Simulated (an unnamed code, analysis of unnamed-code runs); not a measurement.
# Charge state +2 of Al_i (7-fold void) in Al2ZnS4 (Fd-3m), part 2 of 2

Aim: the structure, spin and electronic states of Al_i (7-fold void) in Al2ZnS4 (Fd-3m) with charge +2. The model is a cell of 56 host atoms with 1 Al put in.

unnamed code; plane-wave PAW DFT, PBEsol; relaxation and single points of a defect supercell at fixed charge in a uniform background.

So far: The starting structure; Geometry, PBEsol.

### Step 3. Single point

Level of this step: plane-wave PAW DFT, PBEsol; single point of a charged defect supercell on the structure relaxed with PBEsol; PAW set soft_1 (unnamed code).

Defect states can disperse in a cell of this size, so the energy is taken again at a 2×2×2 shifted mesh, on the relaxed structure. This run also reports how far each state near the gap is spread, and the spin density at the nuclei.

The sampling is now a 2×2×2 shifted mesh.

Contents of qp2_M1.point/input.yaml:

```yaml
crystal:
  checkpoint: "../qp2_M1.relax_smeared.run"
  host: checkpoint
total_charge: 2
basis:
  ecutwfc: 420
  xc_grid: 2
hamiltonian:
  xc: pbesol
  pseudopotentials: { kind: paw, paw: { folder: soft_1 }, xc_functional: pbe }
kpoints:
  mp_grid: { grid: [2, 2, 2], shift: [0.5, 0.5, 0.5] }
magnetization:
  spin_polarized: true
  initial_magnetization: 1
  spin_locking: { lock_magnetization: hard }
scf:
  occupations: { method: fermi_dirac, width: 0.01 }
  max_iter: 80
output:
  forces: true
  eigenvalues: true
  charged_corrections:
    epsilon: 6.54
    static_epsilon: 11.03
    defect_position: [0.490625, 0.25, 0.25]
  eigenstates: { localisation: true }
  populations: true
  efg: {}
checkpoint:
  read: "../qp2_M1.relax_smeared.run"
  write: "../qp2_M1.point.run"
  compress: false
  write_wavefunctions: false
  write_every: 100000
```

On the command line:

```sh
> dft run input.yaml --threads 4 --pin off --max-ram 7536MiB --backend cpu --events-out ev --progress --plain --runs-dir out
```

Numbers of over 12 decimals in the logs are rounded to 6 here.

The program printed:

```text
[...]
crystal.checkpoint: the structure is that of <dir>, a `relax` run, at its step 17: its result, under pbesol at a charge of 2 e; 57 atoms read, 0 with a starting moment; crystal.structure_sha256 for this input is
[...]
Crystal: 57 atoms, lattice volume = 992.076 Å³
Basis set: ecut = 420 eV, 19381 PW (Γ), exchange–correlation on 144×144×144 points (8 copies of the dense FFT grid, shifted against one another)
Bands: 226, of which v1, the nominal top of the filled ones, is band 169 counted from 1 (168 counted from 0)
Symmetry: 1 space group operations
[...]
k-points: 4 of 8 (time reversal used)
[...]
Stability of the state it starts from, as read at its close in the collinear treatment: not read negative (Ritz values of 1 − χ₀K, real part plus size of imaginary part, from 1.1 to 1.4, by its mixing steps under no symmetry); [...]
Starting moments: Σ|m| = 1 μB on 57 of 57 sites; this step starts from the density that it was given
[...]
iter 1 solved again at ethr=2.62e-5 eV; its pass at ethr=3.10e-3 eV (dr2=8.83e-2 eV) is discarded
[...]
SCF iter   9: F=-63554.246304 eV  HF=-63554.246304 eV  |F-HF|=3.56e-9  |Δ(HF+E_count)|=   1.52e-7  Δρ=7.15e-7 (↑7.15e-7 ↓7.02e-7)  dr2=2.05e-8  dr2_m=8.17e-11  M=1.000 μB ∫|m|=1.046 μB  ethr=2.97e-11  ⟨swp⟩=11.1  Hψ=10757  notcnv=0
SCF 1 converged in 9 iterations: F = -63554.246304 eV  dr2 = 2.05e-8
[...]
SCF converged after 9 iterations
[...]
Magnetization: 1.0000 μB (169.0000 up, 168.0000 down)
Absolute magnetization: 1.0480 μB (∫|ρ↑−ρ↓|, with the PAW one-centre terms)
[...]
Per-site moments (μB) at R_I (Å): [(0.00118423, 0.981595), (0.00255351, 0.973141), (0.00250083, 0.964838), [... 54 left out ...]
Free energy (F): -63554.246304 eV
[...]
Internal energy: -63554.246304 eV  (E = F + TS)
E sigma→0 (E₀):  -63554.246304 eV
Fermi energy:    8.459743 (↑ 8.513362, ↓ 7.516790) eV
[...]
--- Forces (eV/Å), atoms counted from 1 ---
  atom   1  Al     0.01463108    -0.00636585    -0.03525440
  atom   2  Al     0.04051936     0.07258809    -0.00203105
  [... 8 atoms left out ...]
  atom  11  Al    -0.13892109     0.09908468     0.10094053
  [... 3 atoms left out ...]
  atom  15  Al    -0.00944852    -0.06347722    -0.06244895
  [... 1 atom left out ...]
  atom  17  Zn     0.03965910     0.01113623     0.01304053
  [... 5 atoms left out ...]
  atom  23  Zn     0.01873763     0.00889251    -0.05847410
  atom  24  Zn     0.01917390    -0.05850352     0.00900465
  atom  25  S     -0.11440810    -0.07477894    -0.07576813
  [... 7 atoms left out ...]
  atom  33  S     -0.06896778     0.13969119     0.13679711
  [... 9 atoms left out ...]
  atom  43  S      0.05168104     0.16254009    -0.04049195
  [... 3 atoms left out ...]
  atom  47  S      0.05428769    -0.04078451     0.16107262
  [... 9 atoms left out ...]
  atom  57  Al     0.21611617    -0.20991445    -0.21335825
  max |Σ_I F_I| component: 1.15e-5 eV/Å
--- PAW observables at the nuclei: V_zz in 10²¹ V/m², potentials from the cell's mean, atoms counted from 1 ---
  [... 20 lines on atoms farther from the defect left out ...]
  atom  11  Al V_zz =    -0.995296   η = 0.2242   by run symmetry: allowed
            electrostatic potential = -1228.891550 V   contact ρ = 10089.086247 e/Å³   contact ρ_s (e/Å³): all electrons +5.036550, valence +5.088543
  [... 6 lines on atoms farther from the defect left out ...]
  atom  15  Al V_zz =    +1.790465   η = 0.2158   by run symmetry: allowed
[...]
atom  17  Zn V_zz =    -6.066219   η = 0.2114   by run symmetry: allowed
[...]
atom  23  Zn V_zz =    +2.686967   η = 0.3175   by run symmetry: allowed
[...]
atom  24  Zn V_zz =    +2.684056   η = 0.3185   by run symmetry: allowed
[...]
atom  25  S  V_zz =    +5.133805   η = 0.3185   by run symmetry: allowed
[...]
atom  33  S  V_zz =    -5.316577   η = 0.9824   by run symmetry: allowed
[...]
atom  43  S  V_zz =    -4.801630   η = 0.3742   by run symmetry: allowed
[...]
atom  47  S  V_zz =    -4.816715   η = 0.3696   by run symmetry: allowed
[...]
atom  57  Al V_zz =    +1.647859   η = 0.6974   by run symmetry: allowed
[...]
--- Charged-cell corrections in eV (Makov–Payne, q = +2.000 e, ε = 6.540 of the electrons, 11.030 with the ions) ---
[...]
E_corr1          = +1.252739  (monopole, q²α_M/2εL)
  F Makov-Payne    = n/a  (the rows are of the electrons' constant alone; dft place-levels tells what screens the charge)
[...]
--- Band table (eV; the first three rows and the last of 8) ---
[...]
[... further k-points left out ...]
--- Löwdin populations: 57 sites ---
  site symbol       q [e]    m [muB]
     0     Al      2.5395     0.0023
     1     Al      2.5396     0.0060
  [... 8 atoms left out ...]
    10     Al      2.5900     0.3643
  [... 3 atoms left out ...]
    14     Al      2.4635    -0.0010
  [... 1 atom left out ...]
    16     Zn     10.6663     0.0032
  [... 5 atoms left out ...]
    22     Zn     10.6784     0.0007
    23     Zn     10.6784     0.0007
    24      S      6.3468     0.0459
  [... 7 atoms left out ...]
    32      S      6.3849     0.0138
  [... 9 atoms left out ...]
    42      S      6.3783     0.0834
  [... 3 atoms left out ...]
    46      S      6.3784     0.0832
  [... 9 atoms left out ...]
    56     Al      2.6279     0.1371
  spilling = 0.010201 (of n_electrons = 337.000000)
```

It took 2.6 min on 4 threads of Arm Neoverse V2, shared host; peak memory 4.5 GiB.

The column dr2 measures how far the density is from self-consistency, as an energy; F and HF (Harris–Foulkes) agree once it is small.

Under PBEsol at a 2×2×2 shifted mesh the largest force component on this structure is 0.22 eV/Å, so it isn't at rest in these settings.

From eigenstates.tsv, first k-point; energies on the run's zero. The participation number counts the atoms that a state is spread over, of 57; bands count from 0.

| spin | band | energy (eV) | occupation | participation | largest share on | share |
| --- | --- | --- | --- | --- | --- | --- |
| down | 162 | 5.832 | 1.00 | 32.9 | S27 | 0.05 |
| down | 163 | 6.117 | 1.00 | 33.7 | S32 | 0.07 |
| down | 164 | 6.124 | 1.00 | 36.0 | S40 | 0.05 |
| down | 165 | 6.155 | 1.00 | 34.5 | S29 | 0.05 |
| down | 166 | 6.250 | 1.00 | 40.6 | S34 | 0.04 |
| down | 167 | 6.273 | 1.00 | 42.5 | S34 | 0.04 |
| down | 168 | 8.743 | 0.00 | 14.7 | Al11 | 0.21 |
| down | 169 | 9.098 | 0.00 | 26.3 | Al15 | 0.13 |
| down | 170 | 9.210 | 0.00 | 40.4 | Al3 | 0.04 |
| down | 171 | 9.552 | 0.00 | 42.0 | Al11 | 0.07 |
| down | 172 | 9.902 | 0.00 | 42.4 | Al15 | 0.07 |
| up | 163 | 6.109 | 1.00 | 33.4 | S32 | 0.08 |
| up | 164 | 6.119 | 1.00 | 36.0 | S40 | 0.05 |
| up | 165 | 6.149 | 1.00 | 34.2 | S29 | 0.05 |
| up | 166 | 6.245 | 1.00 | 40.3 | S34 | 0.04 |
| up | 167 | 6.264 | 1.00 | 42.2 | S34 | 0.04 |
| up | 168 | 8.136 | 1.00 | 8.9 | Al11 | 0.27 |
| up | 169 | 9.069 | 0.00 | 27.9 | Al15 | 0.12 |
| up | 170 | 9.197 | 0.00 | 40.3 | Al57 | 0.05 |
| up | 171 | 9.418 | 0.00 | 49.1 | Zn22 | 0.04 |
| up | 172 | 9.874 | 0.00 | 42.3 | Al15 | 0.07 |
| up | 173 | 9.976 | 0.00 | 39.3 | Al2 | 0.06 |

Under PBEsol at the first k-point of a 2×2×2 shifted mesh, the highest filled state is spin up, spread over 9 of 57 atoms, and the lowest empty one, 0.61 eV above it, is spin down, spread over 15 of 57 atoms.

Löwdin populations of the atoms near the centre, and their excess over far atoms of the same element, which can also hold differences between inequivalent host sites (the log counts sites from 0):

| atom | distance from the centre (Å) | electrons | excess |
| --- | --- | --- | --- |
| Al57 | 0.26 | 2.628 | 0.085 |
| S33 | 2.08 | 6.385 | -0.029 |
| S43 | 2.26 | 6.378 | -0.036 |
| S47 | 2.27 | 6.378 | -0.036 |
| S25 | 2.35 | 6.347 | -0.067 |
| Al15 | 2.62 | 2.463 | -0.079 |
| Zn17 | 2.76 | 10.666 | -0.015 |
| Al11 | 2.86 | 2.590 | 0.048 |

The largest moments in the atoms' spheres: Al11 0.13, S43 0.05, S47 0.05, Al57 0.04, S25 0.03, S52 0.02 μB.

Isotropic hyperfine couplings from the contact spin densities (Fermi contact term with core polarisation, no dipolar part), the largest:

| atom | isotope | distance from the centre (Å) | contact spin density (e/Å³) | A (MHz) |
| --- | --- | --- | --- | --- |
| Al11 | 27Al | 2.86 | 5.04 | 870.0 |
| Al12 | 27Al | 5.50 | 0.276 | 47.6 |
| Al10 | 27Al | 5.42 | 0.212 | 36.6 |
| Al9 | 27Al | 5.42 | 0.212 | 36.6 |
| Al2 | 27Al | 4.15 | 0.124 | 21.5 |
| Al5 | 27Al | 4.15 | 0.124 | 21.4 |
| Al7 | 27Al | 4.29 | 0.120 | 20.8 |
| Al3 | 27Al | 4.29 | 0.120 | 20.7 |
| Al57 | 27Al | 0.26 | 0.105 | 18.1 |
| S43 | 33S | 2.26 | 0.352 | 17.9 |

From the caveats of place-levels on the PBEsol run of this state at a 2×2×2 shifted mesh, each cut to its opening words:

- charge +2 (1 μB): it parts from the run at its places by a charge that spreads by about 2.8 Å along one vector (1.7 Å or more is wide), by its potential at epsilon 6.54, taken [...]
- charge +2 (1 μB): its displacements don't fall off away from the defect: farther atoms stand 0.083 Å off the host's places

### Step 4. Summary of results

* charge: +2
* total moment: 1.00 μB, locked in the input
* energy gained in the first finished relaxation of this state as set up: 4.45 eV, from the start as set up
* largest displacement from the places given at the start: 0.64 Å
* neighbours of Al57: S 2.21, S 2.25, S 2.25, S 2.34, Al 2.61, Al 2.76 Å
* correction by place-levels, image charge and alignment (PBEsol): 1.01 eV
* highest filled state at the first k-point: spin up, spread over 9 of 57 atoms
* lowest empty state at the first k-point: 0.61 eV above it, spin down, spread over 15 of 57 atoms

In words: At charge +2 the cell relaxes by 4.45 eV from its start (a figure that depends in part on that start) in its first finished relaxation; after the last one (PBEsol) atoms stand up to 0.64 Å from the places given at the start; at the first k-point the highest filled state is spread over 9 of 57 atoms and the lowest empty one lies 0.61 eV above it. place-levels (PBEsol) holds charge +2 at 1 μB, and puts (+2/+1) at 1.27 eV above the valence top, with a gap of 2.37 eV. The energy fell by 4.452 eV from the randomly displaced start; against the sites as typed, Al11 ends farthest off, by 0.64 Å, once the mean shift is taken out. Against a neutral run at the same places, place-levels reads the difference in charge as wide (2.78 Å where it is widest against the cell, wide from 1.73 Å); the carrier so read can be that of either run. What this leaves open: PBEsol makes the gap too small and tends to spread out bound carriers; force components of up to 0.22 eV/Å remain in a run at the final settings.

[Logs are printed without paths, hosts, clocks, repeated set-up lines and the standing remarks that a program may print on its own settings, such as how far it seeks lower states.]

[Hosts, paths, dates, database ids (printed as entryN), source tags and the programs' standing remarks are cut or masked in the printed files.]

[A defect's name tells the site on which it was built; relaxed atoms can leave that site.]

[For some hosts the program warned that the k-mesh of the response run may be too coarse for force constants and the static dielectric constant; such warnings are not shown here.]
